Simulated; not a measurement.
# One crystal, many levels of theory: WO3 (P6/mmm), part 2 of 2

Aim: the gap of WO3 (P6/mmm) at several levels of theory on one structure, with the time that each takes.

Density functionals, hybrids and G0W0, plane waves, PAW. Known limits of the many-body steps: finite bands, screening cutoff and k mesh; no spin-orbit coupling in G0W0.

So far. Step 4 (HSE06 on the 3×3×4 mesh): Over mesh and listed points the gap is 1.654 eV, from k = (0.000, 0.000, 0.500) to k = Γ. The least direct gap found is 2.569 eV, at k = Γ. HSE06 against LDA: 1.654 − 0.515 = +1.139 eV. The runs also differ in mesh (6×6×6 and 3×3×4), so how much of this comes from the functional alone is not known. Step 5 (HSE06+SOC on the 3×3×4 mesh): Over mesh and listed points the gap is 1.610 eV, from k = (0.000, 0.000, 0.500) to k = Γ. The least direct gap found is 2.495 eV, at k = Γ.

## Step 6: G0W0@LDA, 6×6×6 mesh, 1242 empty bands, screening to 210 eV, hard PAW files

G0W0 replaces the xc potential by a self-energy built once from the orbitals of the start. Levels are corrected in the window of bands that the input names, at points of the mesh.

This step: G0W0 on LDA, plane waves, PAW.

The input, input.yaml:

```yaml
crystal:
  lattice:
    - [7.298, 0.0, 0.0]
    - [-3.649, 6.3202533968, 0.0]
    - [0.0, 0.0, 3.899]
  atoms:
    - { symbol: W, position: [0.5, 0.0, 0.0] }
    - { symbol: W, position: [0.5, 0.5, 0.0] }
    - { symbol: W, position: [0.0, 0.5, 0.0] }
    - { symbol: O, position: [0.5, 0.0, 0.5] }
    - { symbol: O, position: [0.5, 0.5, 0.5] }
    - { symbol: O, position: [0.0, 0.5, 0.5] }
    - { symbol: O, position: [0.212, 0.424, 0.0] }
    - { symbol: O, position: [0.788, 0.212, 0.0] }
    - { symbol: O, position: [0.576, 0.788, 0.0] }
    - { symbol: O, position: [0.788, 0.576, 0.0] }
    - { symbol: O, position: [0.212, 0.788, 0.0] }
    - { symbol: O, position: [0.424, 0.212, 0.0] }
kpoints:
  mp_grid: { grid: [6, 6, 6] }
hamiltonian:
  xc: lda
  pseudopotentials: { kind: paw, source: dft }
scf:
  occupations: { method: fixed }
gw:
  n_empty_bands: 1242
  ecut_chi: 210.0
  qp_bands: [v4, c4]
  qp_kpoints: band_edges
  screening: { model: contour_deformation }
```

On the command line:

```console
$ dft run input.yaml --threads 16 --pin off --max-ram 82944MiB --backend cuda --events-out ev --progress --plain --runs-dir out --devices 1 --max-vram 78GiB
```

Numbers of over 12 decimals in the logs are rounded to 6 here.

Output:

```text
GPUs: using 1 of 1 available (devices: 1).
[...]
Crystal: 12 atoms, lattice volume = 179.842 Å³
Basis set: ecut = 930 eV, 11599 PW (Γ)
Bands: 83, of which v1, the nominal top of the filled ones, is band 69 counted from 1 (68 counted from 0)
Symmetry: 24 space group operations
[...]
k-points: 28 of 216
[...]
19    71      8.9730   -17.1321    -4.7787   -22.5542  0.7165     9.6303     9.6165  root
    19    72      9.7689   -17.3128    -5.0838   -22.9836  0.6804    10.3682    10.3559  root
[...]
27    70      8.4361   -16.4589    -4.5562   -21.6361  0.7310     9.0676     9.0571  root
    27    71      9.9355   -16.9328    -5.2996   -22.8207  0.6802    10.5373    10.5237  root
    27    72      9.9355   -16.9328    -5.2996   -22.8207  0.6802    10.5373    10.5237  root
    27    73      9.9634   -16.9459    -5.4590   -23.0383  0.6877    10.6148    10.5969  root
[key lines of the parts left out:]
SCF converged after 10 iterations
```

Wall time 15 min (1 × NVIDIA GB200 (shared by 2 runs) with 16 threads of Arm Neoverse V2, shared host); peak memory 17 GiB; 32 min of CPU time.

Numbers from this step:

* bands summed: 1311
* RPA ε∞ on this mesh (eigenvalues): 7.298, 7.298, 10.91
* plane waves in the screening matrix: 1275
* G0W0 gap over the corrected points: 1.374 eV
* k of the valence top: 0, 0, -0.5
* k of the conduction bottom: 0, 0, 0
* starting gap on the mesh: 0.5204 eV
* Z at the valence top: 0.6724
* Z at the conduction bottom: 0.7590
* least direct G0W0 gap over the corrected points: 2.262 eV

Over 21 of 28 irreducible mesh points the G0W0 gap is 1.374 eV, from k = (0.000, 0.000, -0.500) to k = Γ. The LDA gap of this run on the mesh is 0.520 eV. The two states that bound the G0W0 gap lie that far apart at the start, so the correction of the gap is 1.374 − 0.520 = +0.854 eV. The program's warnings for this run: metallic iterate.

## Step 7: The ladder

Each gap is the least one over the points named; times are wall times on shared hosts, not benchmarks. A G0W0 time includes the run's own self-consistent start. Runs with listed points see these and the mesh alone, so an edge that moves elsewhere is missed. Rows marked * are further runs, not shown as steps, whose inputs differ from the G0W0 step on the same start in the columns given; solver thresholds can differ too. Symmetry makes (0.000, 0.000, 0.500) and (0.000, 0.000, -0.500) one point.

| level | mesh | files, cutoff | bands summed, screening | points | gap (eV) | valence top | conduction bottom | least direct gap (eV) | time |
| --- | --- | --- | --- | --- | --- | --- | --- | --- | --- |
| LDA | 6×6×6 | soft_2 PAW, 420 eV | - | mesh and path | 0.515 | (0.000, 0.000, 0.500) | Γ | 1.402 | 1.6 s |
| LDA+SOC | 6×6×6 | soft_2 PAW, 420 eV | - | mesh and listed points | 0.467 | (0.000, 0.000, 0.500) | Γ | 1.332 | 2.1 s |
| HSE06 | 3×3×4 | soft_2 PAW, 420 eV | - | mesh and listed points | 1.654 | (0.000, 0.000, 0.500) | Γ | 2.569 | 7.8 s |
| HSE06+SOC | 3×3×4 | soft_2 PAW, 420 eV | - | mesh and listed points | 1.610 | (0.000, 0.000, 0.500) | Γ | 2.495 | 21 s |
| G0W0@LDA* | 6×6×6 | hard PAW, 930 eV | 674, 130 eV | 21 of 28 irreducible mesh points | 1.317 | (0.000, 0.000, -0.500) | Γ | 2.222 | 4 min |
| G0W0@LDA | 6×6×6 | hard PAW, 930 eV | 1311, 210 eV | 21 of 28 irreducible mesh points | 1.374 | (0.000, 0.000, -0.500) | Γ | 2.262 | 15 min |

## Step 8: Summary of results

| Item | Value |
| --- | --- |
| LDA, over mesh and path | 0.515 eV |
| LDA+SOC, over mesh and listed points | 0.467 eV |
| HSE06, over mesh and listed points | 1.654 eV |
| HSE06+SOC, over mesh and listed points | 1.610 eV |
| G0W0@LDA (1311 bands, 6×6×6), over 21 of 28 irreducible mesh points | 1.374 eV |
| known limits | finite bands, screening cutoff and k mesh; no spin-orbit coupling in G0W0 |

What this shows: The rows run from 0.467 eV (LDA+SOC) to 1.654 eV (HSE06). They differ in mesh, files, plane-wave cutoff, bands and screening cutoff of G0W0 and the points over which the gap was sought as well as in level, so only pairs that share these are like for like. LDA+SOC against LDA: 0.467 − 0.515 = −0.048 eV, with the same mesh, set of files (read in its fully relativistic form for the spin-orbit run) and cutoff, and both edges at the same k points. The spin-orbit run sees mesh and listed points alone, so its gap is an upper bound: the coupling can move an edge off these points, and the change over the zone, its sign included where it is small, is not known. HSE06+SOC against HSE06: 1.610 − 1.654 = −0.044 eV, with the same mesh, set of files (read in its fully relativistic form for the spin-orbit run) and cutoff, and both edges at the same k points. The spin-orbit run sees mesh and listed points alone, so its gap is an upper bound: the coupling can move an edge off these points, and the change over the zone, its sign included where it is small, is not known. G0W0@LDA (1311 bands, 6×6×6) moves the gap of its own start on the mesh by 1.374 − 0.520 = +0.854 eV, between the same two levels. Both edges that LDA shows over mesh and path lie at k points where levels were corrected. Levels at other points were not corrected, so a lower G0W0 gap elsewhere in the zone is not ruled out. What spin-orbit coupling does to the G0W0 levels was not computed, so no sum with the G0W0 gap is formed. For G0W0@LDA: from 674 bands and 130 eV to 1311 bands and 210 eV the gap moves by 1.374 − 1.317 = +0.057 eV; bands and screening cutoff rise together, so their parts are not told apart. Two runs can't test a law of convergence, so the limit is not known. For G0W0@LDA (1311 bands, 6×6×6): the program's warnings for this run: metallic iterate. For the further run with 674 bands on the 6×6×6 mesh, the program warns: metallic iterate. The G0W0 runs are scalar-relativistic. No pair of G0W0 runs that differ in the mesh alone is shown (6×6×6 is a supercell whose nearest images lie 23 Å apart), so the error from the mesh is not known here. G0W0 is shown with one set of atomic data (hard PAW), so the error from the files is not known here. Failed or unusable runs of this series, left out of the table: G0W0@HSE06 (6×6×6 mesh, hard PAW files, 930 eV, 1242 empty bands) reached its time limit after 15 min; G0W0@PBE0 (6×6×6 mesh, hard PAW files, 930 eV, 1242 empty bands) reached its time limit after 14 min.

[Paths, hosts, dates, memory and timing lines, banners, echoed tables and standing remarks are left out of the program output.]

[Logs are printed without paths, hosts, clocks, repeated set-up lines and the standing remarks that a program may print on its own settings, such as how far it seeks lower states.]

[Runs of the session that timed out or met a known fault of the program may be left out.]

[Cells called generated may have been cut or substituted from an entry of the Crystallography Open Database or the Materials Project.]

[Hosts, paths, dates, database ids (printed as entryN), source tags and the programs' standing remarks are cut or masked in the printed files.]

[Where an RPA ε∞ is given, it is that of the G0W0 mesh and is not shown converged in it. Names of k-points follow the symmetry that the program found, which can be lower than the space group named. Band edges on a path are those of the sampled points; other points can move an edge, and change direct to indirect where valleys lie close.]

[Hybrid gaps are those of their k-mesh and are not shown converged in it.]
